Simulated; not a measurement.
**Collinear magnetic orders of FeAg2SnS4 (Hocartite)**

Does FeAg2SnS4 (Hocartite) prefer parallel or opposed moments?

Method: PBEsol; plane-wave spin-polarised DFT, collinear, default PAW files, self-consistent single point.

In doubt: couplings from runs with rigid moments are approximate, which bears on exchange couplings and what follows from them.

### Step 1. Starting point

Symmetry: I-42m, No. 121, tetragonal system. The conventional cell has a = 5.740 Å, b = 5.740 Å, c = 10.960 Å, α = 90.00°, β = 90.00°, γ = 90.00°. Nearest to Fe lie 4 S at 2.46 Å. Nearest to Ag lie 4 S at 2.41 Å. Sn has 4 S at 2.53 Å nearest. S has 2 Ag at 2.41 Å and 1 Fe at 2.46 Å and 1 Sn at 2.53 Å nearest. Farther neighbours and most contacts between anions are not listed.

Coordinates:

```cif
data_structure
_symmetry_space_group_name_H-M 'P 1'
_symmetry_Int_Tables_number 1
_cell_length_a 6.8194
_cell_length_b 6.8194
_cell_length_c 6.8194
_cell_angle_alpha 130.222
_cell_angle_beta 130.222
_cell_angle_gamma 73.051
_cell_volume 180.55
loop_
_atom_site_label
_atom_site_type_symbol
_atom_site_fract_x
_atom_site_fract_y
_atom_site_fract_z
_atom_site_occupancy
Fe1 Fe 0.00000 0.00000 0.00000 1
Ag2 Ag 0.25000 0.75000 0.50000 1
Ag3 Ag 0.75000 0.25000 0.50000 1
Sn4 Sn 0.50000 0.50000 0.00000 1
S5 S 0.37700 0.37700 0.49000 1
S6 S 0.62300 0.11300 0.00000 1
S7 S 0.88700 0.88700 0.51000 1
S8 S 0.11300 0.62300 0.00000 1
```

### Step 2. Start 1: ferro +

The first start has every moment pointing the same way.

File input.yaml:

```yaml
crystal:
  lattice:
    - [-2.87, 2.87, 5.48]
    - [2.87, -2.87, 5.48]
    - [2.87, 2.87, -5.48]
  atoms:
    - { symbol: Fe, position: [0.0, 0.0, 0.0], spin: 4.0 }
    - { symbol: Ag, position: [0.25, 0.75, 0.5] }
    - { symbol: Ag, position: [0.75, 0.25, 0.5] }
    - { symbol: Sn, position: [0.5, 0.5, 0.0] }
    - { symbol: S, position: [0.377, 0.377, 0.49] }
    - { symbol: S, position: [0.623, 0.113, 0.0] }
    - { symbol: S, position: [0.887, 0.887, 0.51] }
    - { symbol: S, position: [0.113, 0.623, 0.0] }
magnetization:
  spin_polarized: true
kpoints:
  mp_grid: { grid: [8, 8, 8] }
hamiltonian:
  xc: pbesol
scf:
  occupations: { method: fermi_dirac, width: 0.1 }
checkpoint:
  write: ground.run
  compress: false
  write_wavefunctions: false
  write_every: 100000
```

Command:

```console
$ dft run input.yaml --threads 4 --pin off --max-ram 8192MiB --backend cpu --events-out ev --progress --plain --runs-dir out
```

Numbers of over 12 decimals in the logs are rounded to 6 here.

The program printed:

```text
Engine: dft, aarch64-unknown-linux-gnu
Pseudopotentials: kind: paw
Pseudopotential: Fe, paw, valence charge 16, recommended cutoff 420 eV (normal), Fe.paw
Pseudopotential: Ag, paw, valence charge 19, recommended cutoff 420 eV (normal), Ag.paw
Pseudopotential: Sn, paw, valence charge 14, recommended cutoff 420 eV (normal), Sn.paw
Pseudopotential: S, paw, valence charge 6, recommended cutoff 420 eV (normal), S.paw
Functional definition: PBEsol
  exchange = pbesol_x
  correlation = pbesol_c
Crystal: 8 atoms, lattice volume = 180.553 Å³
Basis set: ecut = 420 eV, 3611 PW (Γ)
Bands: 58, of which v1, the nominal top of the filled ones, is band 46 counted from 1 (45 counted from 0)
Symmetry: 8 space group operations
Space group: I-42m (ITA 121), of the structure as read, at distance tolerance 5.7e-5 Å
Magnetic group: BNS 121.327 (UNI 987), of the structure as read, at distance tolerance 5.7e-5 Å
k-points: 59 of 512 (time reversal used)
Non-local potential: Fe, projectors of the file, l = 0: 3, l = 1: 2, l = 2: 3, l = 3: 1
Non-local potential: Ag, projectors of the file, l = 0: 3, l = 1: 2, l = 2: 2, l = 3: 1
Non-local potential: Sn, projectors of the file, l = 0: 2, l = 1: 2, l = 2: 2, l = 3: 2
Non-local potential: S, projectors of the file, l = 0: 2, l = 1: 2, l = 2: 2
PAW form: soft (Blöchl's): semilocal exchange-correlation on the pseudo side does not see the compensation charge
PAW frozen core: Fe, regenerated for the run's functional, and the local potential with it (the file was generated under x = pbe(κ = 0.804, μ = 0.219515), c = pbe(β = 0.066725))
PAW frozen core: Ag, regenerated for the run's functional, and the local potential with it (the file was generated under x = pbe(κ = 0.804, μ = 0.219515), c = pbe(β = 0.066725))
PAW frozen core: Sn, regenerated for the run's functional, and the local potential with it (the file was generated under x = pbe(κ = 0.804, μ = 0.219515), c = pbe(β = 0.066725))
PAW frozen core: S, regenerated for the run's functional, and the local potential with it (the file was generated under x = pbe(κ = 0.804, μ = 0.219515), c = pbe(β = 0.066725))
PAW one-centre angular grid: Fe, 590 points (default); XC on 64 Gauss nodes
PAW one-centre angular grid: Ag, 590 points (default); XC on 64 Gauss nodes
PAW one-centre angular grid: Sn, 590 points (default); XC on 64 Gauss nodes
PAW one-centre angular grid: S, 110 points (default); XC on 64 Gauss nodes
Initial density: superposition of atomic densities (chi_scale 0.1, normalization cell, long waves kept (reshape's long-wave potential 0.04 eV rms))
Starting moments: Σ|m| = 4 μB on 1 of 8 sites
Initial wavefunctions: pseudopotential atomic-orbital guess
Functional: x = pbesol(κ = 0.804, μ = 0.123457), c = pbesol(β = 0.046)
SCF iter   1: F=—  HF=-28986.190250 eV  |F-HF|=—  |Δ(HF+E_count)|=         —  Δρ=7.56e-2 (↑3.81e-2 ↓7.56e-2)  dr2=3.20e1  dr2_m=1.29e0  M=3.082 μB ∫|m|=3.149 μB  β_m=0.30  ethr=3.10e-3  ⟨swp⟩=6.6  Hψ=26426  notcnv=0  defer=30
Mixer restart at iter 1: flushing history
preconditioner: auto → Kerker (q_TF=auto, 2.438 Å⁻¹)  [metal: Δε(μ)=0.001 eV  Ē_g=10.370 eV  σ=0.100 eV  W_gap=0.00  n_scr=36 (ndim 8)  ℏωp=22.8 eV  f_vac=0.006  D(μ)=6.87/eV (n_scr^D=60)]
spin=Collinear: Kerker preconditioning applied to the charge; magnetization (m = ρ↑ − ρ↓) channel mixes plain (no charge-response kernel on spin).
SCF iter   2: F=—  HF=-28984.990096 eV  |F-HF|=—  |Δ(HF+E_count)|=    1.20e0  Δρ=1.99e-2 (↑1.63e-2 ↓1.99e-2)  dr2=4.23e0  dr2_m=1.09e-1  M=3.818 μB ∫|m|=3.865 μB  β_m=0.34  ethr=3.10e-3  ⟨swp⟩=3.0  Hψ=14845  notcnv=0  defer=375
SCF iter   3: F=—  HF=-28984.352787 eV  |F-HF|=—  |Δ(HF+E_count)|=   6.37e-1  Δρ=1.35e-2 (↑1.04e-2 ↓1.35e-2)  dr2=2.06e0  dr2_m=4.64e-2  M=3.858 μB ∫|m|=3.897 μB  β_m=0.51  ethr=3.10e-3  ⟨swp⟩=2.0  Hψ=8245  notcnv=0  defer=425
SCF iter   4: F=—  HF=-28983.876618 eV  |F-HF|=—  |Δ(HF+E_count)|=   4.76e-1  Δρ=7.52e-3 (↑4.79e-3 ↓7.52e-3)  dr2=2.17e-1  dr2_m=7.80e-3  M=3.941 μB ∫|m|=4.002 μB  β_m=0.53  ethr=2.23e-3  ⟨swp⟩=3.1  Hψ=9533  notcnv=0  defer=450
SCF iter   5: F=—  HF=-28983.852225 eV  |F-HF|=—  |Δ(HF+E_count)|=         —  Δρ=7.60e-3 (↑1.91e-3 ↓7.60e-3)  dr2=1.01e-1  dr2_m=2.69e-2  M=3.972 μB ∫|m|=4.045 μB  β_m=0.53  ethr=2.36e-4  ⟨swp⟩=2.2  Hψ=13225  notcnv=0  defer=434
Mixer restart at iter 5: flushing history
SCF iter   6: F=—  HF=-28983.903751 eV  |F-HF|=—  |Δ(HF+E_count)|=   5.15e-2  Δρ=3.25e-3 (↑2.73e-3 ↓3.25e-3)  dr2=1.34e-2  dr2_m=1.19e-2  M=3.969 μB ∫|m|=4.043 μB  β_m=0.71  ethr=1.10e-4  ⟨swp⟩=2.0  Hψ=12485  notcnv=0  defer=435
SCF iter   7: F=—  HF=-28983.917160 eV  |F-HF|=—  |Δ(HF+E_count)|=   1.34e-2  Δρ=3.45e-3 (↑1.20e-3 ↓3.45e-3)  dr2=3.75e-2  dr2_m=2.44e-3  M=3.983 μB ∫|m|=4.068 μB  β_m=0.65  ethr=1.45e-5  ⟨swp⟩=2.1  Hψ=13633  notcnv=0  defer=418
SCF iter   8: F=—  HF=-28983.915641 eV  |F-HF|=—  |Δ(HF+E_count)|=   1.52e-3  Δρ=1.03e-3 (↑6.22e-4 ↓1.03e-3)  dr2=2.72e-3  dr2_m=1.55e-4  M=3.975 μB ∫|m|=4.056 μB  β_m=0.75  ethr=1.45e-5  ⟨swp⟩=2.0  Hψ=12848  notcnv=0  defer=418
SCF iter   9: F=—  HF=-28983.917037 eV  |F-HF|=—  |Δ(HF+E_count)|=   1.40e-3  Δρ=6.01e-4 (↑2.45e-4 ↓6.01e-4)  dr2=1.14e-3  dr2_m=8.33e-5  M=3.972 μB ∫|m|=4.053 μB  β_m=0.87  ethr=2.96e-6  ⟨swp⟩=2.0  Hψ=12584  notcnv=0  defer=416
SCF iter  10: F=—  HF=-28983.917281 eV  |F-HF|=—  |Δ(HF+E_count)|=   2.43e-4  Δρ=1.66e-4 (↑1.37e-4 ↓1.66e-4)  dr2=2.71e-4  dr2_m=2.71e-6  M=3.972 μB ∫|m|=4.053 μB  β_m=0.94  ethr=1.24e-6  ⟨swp⟩=2.5  Hψ=10487  notcnv=0  defer=416
SCF iter  11: F=—  HF=-28983.917322 eV  |F-HF|=—  |Δ(HF+E_count)|=   4.12e-5  Δρ=7.29e-5 (↑3.12e-5 ↓7.29e-5)  dr2=2.20e-5  dr2_m=1.25e-6  M=3.973 μB ∫|m|=4.054 μB  β_m=0.97  ethr=2.95e-7  ⟨swp⟩=2.0  Hψ=9830  notcnv=0  defer=416
SCF iter  12: F=—  HF=-28983.917329 eV  |F-HF|=—  |Δ(HF+E_count)|=   7.22e-6  Δρ=2.10e-5 (↑1.20e-5 ↓2.10e-5)  dr2=2.90e-6  dr2_m=1.30e-7  M=3.973 μB ∫|m|=4.054 μB  β_m=0.98  ethr=2.39e-8  ⟨swp⟩=2.2  Hψ=10072  notcnv=0  defer=416
SCF iter  13: F=—  HF=-28983.917330 eV  |F-HF|=—  |Δ(HF+E_count)|=   6.16e-7  Δρ=9.19e-6 (↑4.89e-6 ↓9.19e-6)  dr2=5.83e-7  dr2_m=1.98e-8  M=3.973 μB ∫|m|=4.054 μB  β_m=0.94  ethr=3.16e-9  ⟨swp⟩=2.0  Hψ=10868  notcnv=0  defer=416
SCF iter  14: F=—  HF=-28983.917330 eV  |F-HF|=—  |Δ(HF+E_count)|=   5.55e-8  Δρ=4.40e-6 (↑2.67e-6 ↓4.40e-6)  dr2=1.40e-7  dr2_m=5.32e-9  M=3.973 μB ∫|m|=4.054 μB  β_m=0.97  ethr=6.34e-10  ⟨swp⟩=2.0  Hψ=10814  notcnv=0  defer=416
SCF iter  15: F=-28983.917330 eV  HF=-28983.917330 eV  |F-HF|=3.10e-8  |Δ(HF+E_count)|=   1.98e-8  Δρ=3.49e-6 (↑1.42e-6 ↓3.49e-6)  dr2=6.72e-8  dr2_m=3.39e-9  M=3.973 μB ∫|m|=4.054 μB  ethr=1.09e-10  ⟨swp⟩=1.0  Hψ=18133  notcnv=0
SCF 1 converged in 15 iterations: F = -28983.917330 eV  dr2 = 6.72e-8
  greatest PAW one-centre occupation: 1.004 electrons in one spin orbital (limit 2), on the Fe atom at site 0 (counted from 0), in its partial waves of l = 1
SCF converged after 15 iterations
Magnetization: 3.9733 μB (47.9866 up, 44.0134 down)
Absolute magnetization: 4.0490 μB (∫|ρ↑−ρ↓|, with the PAW one-centre terms)
Spin contamination: 0.1126 ħ² per cell (⟨S²⟩ above its minimum at these occupations)
Per-site moments (μB) at R_I (Å): [(3.273192, 1.014478), (0.049068, 0.992804), (0.049068, 0.992804), (-0.010066, 1.041743), (0.059553, 0.992804), (0.059553, 0.992804), (0.059553, 0.992804), (0.059553, 0.992804)]
Free energy (F): -28983.917330 eV
Harris-Foulkes:  -28983.917330 eV  (|F-HF|=3.10e-8)
Internal energy: -28983.822870 eV  (E = F + TS)
E sigma→0 (E₀):  -28983.870100 eV
Entropy (-TS):   -0.094460 eV (-11.807 meV/atom)
Fermi energy:    8.173059 eV
--- Per-component energies (eV) ---
  E_band       = -1284.227426
  E_kinetic    = 2007.710221
  E_local      = -11505.609755  (includes V_loc(G=0)·N_el)
  E_nonlocal   = 480.902457
  E_hartree    = 5147.642097
  E_xc         = -1240.959030
  E_vxc        = -1057.205291  (∫ρ·V_xc dr)
  E_paw        = -15413.382834  (= ΣΔE_a)
  E_vpaw       = -1505.321147  (= ΣTr[D̂ρ^β])
  E_aug_tail   = 0.001457  (compensation charges beyond the density's cutoff)
  E_ewald      = -8461.484800
  E_core_change = 1.357317  (= ΣΔE_core)
  E_smearing   = -0.094460  (= −TS)
  E_closure    = -0.000000  (closes the sum)
  Σ components = -28983.917330   (vs F -28983.917330, Δ=0.00e0)
```

The job ended after 37 s (4 threads of Arm Neoverse V2, shared host; peak memory 1.1 GiB).

In the SCF lines HF is the Harris–Foulkes energy and dr2 the Hartree energy of the density residual, in eV; the loop may stop once dr2 is under the threshold and the program's other checks hold. Hψ counts applications of the Hamiltonian.

Site moment by atom:

| atom | site moment (μB) |
| --- | --- |
| Fe1 | 3.27 |
| Ag2 | 0.05 |
| Ag3 | 0.05 |
| Sn4 | -0.01 |
| S5 | 0.06 |
| S6 | 0.06 |
| S7 | 0.06 |
| S8 | 0.06 |

The run ends ferromagnetic, with moments up to 3.27 μB.

### Step 3. Order 2, typed as antiferro q=(0,0,1/2) +−

Wavevectors q are in fractions of the reciprocal vectors of the first cell as typed.

Now an order with opposed moments, at the same cutoff and smearing.

This order needs a doubled cell of 16 atoms.

File input.yaml:

```yaml
crystal:
  lattice:
    - [-2.87, 2.87, 5.48]
    - [2.87, -2.87, 5.48]
    - [5.74, 5.74, -10.96]
  atoms:
    - { symbol: Fe, position: [0.0, 0.0, 0.0], spin: 4.0 }
    - { symbol: Fe, position: [0.0, 0.0, 0.5], spin: -4.0 }
    - { symbol: Ag, position: [0.25, 0.75, 0.25] }
    - { symbol: Ag, position: [0.25, 0.75, 0.75] }
    - { symbol: Ag, position: [0.75, 0.25, 0.25] }
    - { symbol: Ag, position: [0.75, 0.25, 0.75] }
    - { symbol: Sn, position: [0.5, 0.5, 0.0] }
    - { symbol: Sn, position: [0.5, 0.5, 0.5] }
    - { symbol: S, position: [0.377, 0.377, 0.245] }
    - { symbol: S, position: [0.377, 0.377, 0.745] }
    - { symbol: S, position: [0.623, 0.113, 0.0] }
    - { symbol: S, position: [0.623, 0.113, 0.5] }
    - { symbol: S, position: [0.887, 0.887, 0.255] }
    - { symbol: S, position: [0.887, 0.887, 0.755] }
    - { symbol: S, position: [0.113, 0.623, 0.0] }
    - { symbol: S, position: [0.113, 0.623, 0.5] }
magnetization:
  spin_polarized: true
kpoints:
  mp_grid: { grid: [8, 8, 4] }
hamiltonian:
  xc: pbesol
scf:
  occupations: { method: fermi_dirac, width: 0.1 }
checkpoint:
  write: ground.run
  compress: false
  write_wavefunctions: false
  write_every: 100000
```

The program printed:

```text
[...]
Crystal: 16 atoms, lattice volume = 361.106 Å³
Basis set: ecut = 420 eV, 7141 PW (Γ)
Bands: 116, of which v1, the nominal top of the filled ones, is band 92 counted from 1 (91 counted from 0)
Symmetry: 4 space group operations
[...]
k-points: 55 of 256 (time reversal used)
[...]
Starting moments: Σ|m| = 8 μB on 2 of 16 sites
Starting magnetic order: antiferromagnet; a translation exchanges its spin sublattices: spin-degenerate at every k-point
[...]
SCF iter   1: F=—  HF=-57972.434921 eV  |F-HF|=—  |Δ(HF+E_count)|=         —  Δρ=5.97e-2 (↑5.97e-2 ↓5.97e-2)  dr2=6.41e1  dr2_m=2.51e0  M=0.000 μB ∫|m|=6.139 μB  β_m=0.30  ethr=3.10e-3  ⟨swp⟩=5.9  Hψ=24333  notcnv=0  defer=178
[...]
SCF iter  14: F=-57967.851051 eV  HF=-57967.851051 eV  |F-HF|=2.22e-9  |Δ(HF+E_count)|=   9.77e-9  Δρ=1.27e-6 (↑1.27e-6 ↓1.27e-6)  dr2=1.11e-8  dr2_m=3.86e-9  M=0.000 μB ∫|m|=7.857 μB  ethr=5.43e-11  ⟨swp⟩=1.1  Hψ=15560  notcnv=0
SCF 1 converged in 14 iterations: F = -57967.851051 eV  dr2 = 1.11e-8
[...]
SCF converged after 14 iterations
Magnetization: 0.0000 μB (92.0000 up, 92.0000 down)
Absolute magnetization: 7.8701 μB (∫|ρ↑−ρ↓|, with the PAW one-centre terms)
[...]
Per-site moments (μB) at R_I (Å): [(3.267894, 1.014478), (-3.267894, 1.014478), (-2.5320726469187224e-18, 0.992804), (1.440869217728569e-17, 0.992804), (7.622036563779662e-17, 0.992804), (-8.31133080043153e-17, 0.992804), (-0.00153486, 1.041743), (0.00153486, 1.041743), (0.065274, 0.992804), (-0.065274, 0.992804), (0.047854, 0.992804), (-0.047854, 0.992804), (-0.065274, 0.992804), (0.065274, 0.992804), (0.047854, 0.992804), (-0.047854, 0.992804)]
Free energy (F): -57967.851051 eV
[...]
Internal energy: -57967.682066 eV  (E = F + TS)
E sigma→0 (E₀):  -57967.766559 eV
Entropy (-TS):   -0.168985 eV (-10.562 meV/atom)
Fermi energy:    8.183801 eV
[...]
```

It took 1.7 min on 4 threads; peak memory 2.9 GiB; 6.6 min of CPU time.

Site moment by atom:

| atom | site moment (μB) |
| --- | --- |
| Fe1 | 3.27 |
| Fe2 | -3.27 |
| Ag3 | 0.00 |
| Ag4 | 0.00 |
| Ag5 | 0.00 |
| Ag6 | 0.00 |
| Sn7 | 0.00 |
| Sn8 | 0.00 |
| S9 | 0.07 |
| S10 | -0.07 |
| S11 | 0.05 |
| S12 | -0.05 |
| S13 | -0.07 |
| S14 | 0.07 |
| S15 | 0.05 |
| S16 | -0.05 |

The run ends antiferromagnetic, with moments up to 3.27 μB, 1.02 meV an atom below the first run in free energy.

### Step 4. Order 3, typed as antiferro q=(0,1/2,0) +−

A self-consistent run from these starting moments shows which magnetic state they lead to.

The cell is doubled to 16 atoms to hold this order.

This run holds the same structure in another cell (b 6.819 → 13.639 Å, c 13.639 → 6.819 Å).

File input.yaml:

```yaml
crystal:
  lattice:
    - [-2.87, 2.87, 5.48]
    - [5.74, -5.74, 10.96]
    - [2.87, 2.87, -5.48]
  atoms:
    - { symbol: Fe, position: [0.0, 0.0, 0.0], spin: 4.0 }
    - { symbol: Fe, position: [0.0, 0.5, 0.0], spin: -4.0 }
    - { symbol: Ag, position: [0.25, 0.375, 0.5] }
    - { symbol: Ag, position: [0.25, 0.875, 0.5] }
    - { symbol: Ag, position: [0.75, 0.125, 0.5] }
    - { symbol: Ag, position: [0.75, 0.625, 0.5] }
    - { symbol: Sn, position: [0.5, 0.25, 0.0] }
    - { symbol: Sn, position: [0.5, 0.75, 0.0] }
    - { symbol: S, position: [0.377, 0.1885, 0.49] }
    - { symbol: S, position: [0.377, 0.6885, 0.49] }
    - { symbol: S, position: [0.623, 0.0565, 0.0] }
    - { symbol: S, position: [0.623, 0.5565, 0.0] }
    - { symbol: S, position: [0.887, 0.4435, 0.51] }
    - { symbol: S, position: [0.887, 0.9435, 0.51] }
    - { symbol: S, position: [0.113, 0.3115, 0.0] }
    - { symbol: S, position: [0.113, 0.8115, 0.0] }
magnetization:
  spin_polarized: true
kpoints:
  mp_grid: { grid: [8, 4, 8] }
hamiltonian:
  xc: pbesol
scf:
  occupations: { method: fermi_dirac, width: 0.1 }
checkpoint:
  write: ground.run
  compress: false
  write_wavefunctions: false
  write_every: 100000
```

The program printed:

```text
[...]
Crystal: 16 atoms, lattice volume = 361.106 Å³
Basis set: ecut = 420 eV, 7133 PW (Γ)
Bands: 116, of which v1, the nominal top of the filled ones, is band 92 counted from 1 (91 counted from 0)
Symmetry: 2 space group operations
[...]
k-points: 78 of 256 (time reversal used)
[...]
Starting moments: Σ|m| = 8 μB on 2 of 16 sites
[...]
Free energy (F): -57967.848184 eV
[...]
Internal energy: -57967.673153 eV  (E = F + TS)
E sigma→0 (E₀):  -57967.760668 eV
Entropy (-TS):   -0.175031 eV (-10.939 meV/atom)
Fermi energy:    8.195016 eV
[...]
[key lines of the parts left out:]
SCF converged after 14 iterations
Magnetization: 0.0000 μB (92.0000 up, 92.0000 down)
```

The job ended after 2.4 min (4 threads; peak memory 3.6 GiB; 9.6 min of CPU time).

Site moment by atom:

| atom | site moment (μB) |
| --- | --- |
| Fe1 | 3.26 |
| Fe2 | -3.26 |
| Ag3 | -0.02 |
| Ag4 | 0.02 |
| Ag5 | 0.02 |
| Ag6 | -0.02 |
| Sn7 | 0.00 |
| Sn8 | 0.00 |
| S9 | 0.05 |
| S10 | -0.05 |
| S11 | 0.05 |
| S12 | -0.05 |
| S13 | -0.05 |
| S14 | 0.05 |
| S15 | -0.05 |
| S16 | 0.05 |

The run ends antiferromagnetic, with moments up to 3.26 μB, 0.845 meV an atom below the first run in free energy.

### Step 5. The states side by side

Lowest of the starts tried; no proof of the ground state. Ranking, by row:

| typed order | final state | order kept | energy over the lowest (meV an atom) | energy (meV a magnetic atom) | largest moment (μB) | net moment (μB a cell) | atoms |
| --- | --- | --- | --- | --- | --- | --- | --- |
| antiferro q=(0,0,1/2) +- | antiferromagnetic | yes | 0 | 0 | 3.268 | 0 | 16 |
| antiferro q=(0,1/2,0) +- | antiferromagnetic | yes | 0.179 | 1.434 | 3.258 | 0 | 16 |
| ferro + | ferromagnetic | yes | 1.024 | 8.196 | 3.273 | 3.973 | 8 |

### Step 6. Against a Heisenberg model

Couplings from a run on the lowest state (rigid moments), the nearest shells, then any above a tenth of the largest J:

| pair | distance (Å) | mean J (meV) | range within the shell (meV) |
| --- | --- | --- | --- |
| Fe–Fe | 5.74 | -0.657 | 0 |
| Fe–Fe | 6.82 | -0.631 | 0.048 |
| Fe–Fe | 8.12 | -0.0792 | 0.072 |
| Fe–Fe | 10.60 | -0.0660 | 0.0080 |

With E = −Σ J e·e over ordered pairs, summed pair by pair out to 10.96 Å, the orders cost (meV a magnetic atom):

| typed order | self-consistent | from the couplings |
| --- | --- | --- |
| antiferro q=(0,0,1/2) +- | 0.0 | 0.0 |
| antiferro q=(0,1/2,0) +- | 1.4 | 2.3 |
| ferro + | 8.2 | 11.5 |

### Step 7. What came out

- lowest state found: antiferromagnetic (typed antiferro q=(0,0,1/2) +−)
- largest site moment in that state: 3.27 μB
- net moment a cell in that state: 0 μB
- next state: antiferromagnetic, 1.43 meV a magnetic atom higher

In words: Of the runs that finished, the antiferromagnetic state from the start «antiferro q=(0,0,1/2) +−» lies lowest, with moments up to 3.27 μB, 1.4 meV a magnetic atom below the next, another antiferromagnetic state. The two lowest states lie so close that the mesh, the functional or spin–orbit coupling could swap them. The moments on Fe change by no more than 1 % between the orders, so they keep their size. A coupling run on the lowest state with moments reads a negative rotation (-2.2 meV a cell at q = (0.20, 0.20, -0.40) of its cell, a point of a coarse mesh), so another order, collinear or not, may lie lower; for orders in the ranking the self-consistent energies outweigh this reading. The couplings rank the orders as the self-consistent runs do; the largest miss is 3.29 meV, on an order at 8.20 meV. These are free energies at a smearing of 0.1 eV; extrapolated to zero width the step to the next state is 2.95 meV a magnetic atom.

Caveats: Only free energies at a smearing of 0.1 eV are compared; with states at the Fermi level the differences shift at zero width. Only 3 distinct end states were reached, which is no proof of the ground state: further patterns and wavevectors are not in the ranking. The cell is a database entry; whether it is the phase that this substance takes at low temperature was not checked, so the results belong to this structure alone.

[Logs and program files are shortened in this print: banners, set-up blocks, solver, clock and traceback lines can be left out without a mark of their own.]

[Logs are printed without paths, hosts, clocks, repeated set-up lines and the standing remarks that a program may print on its own settings, such as how far it seeks lower states.]

[Hosts, paths, dates, database ids (printed as entryN), source tags and the programs' standing remarks are cut or masked in the printed files.]

[Where a cell is said to come from a database of computed structures, the database is the Materials Project.]
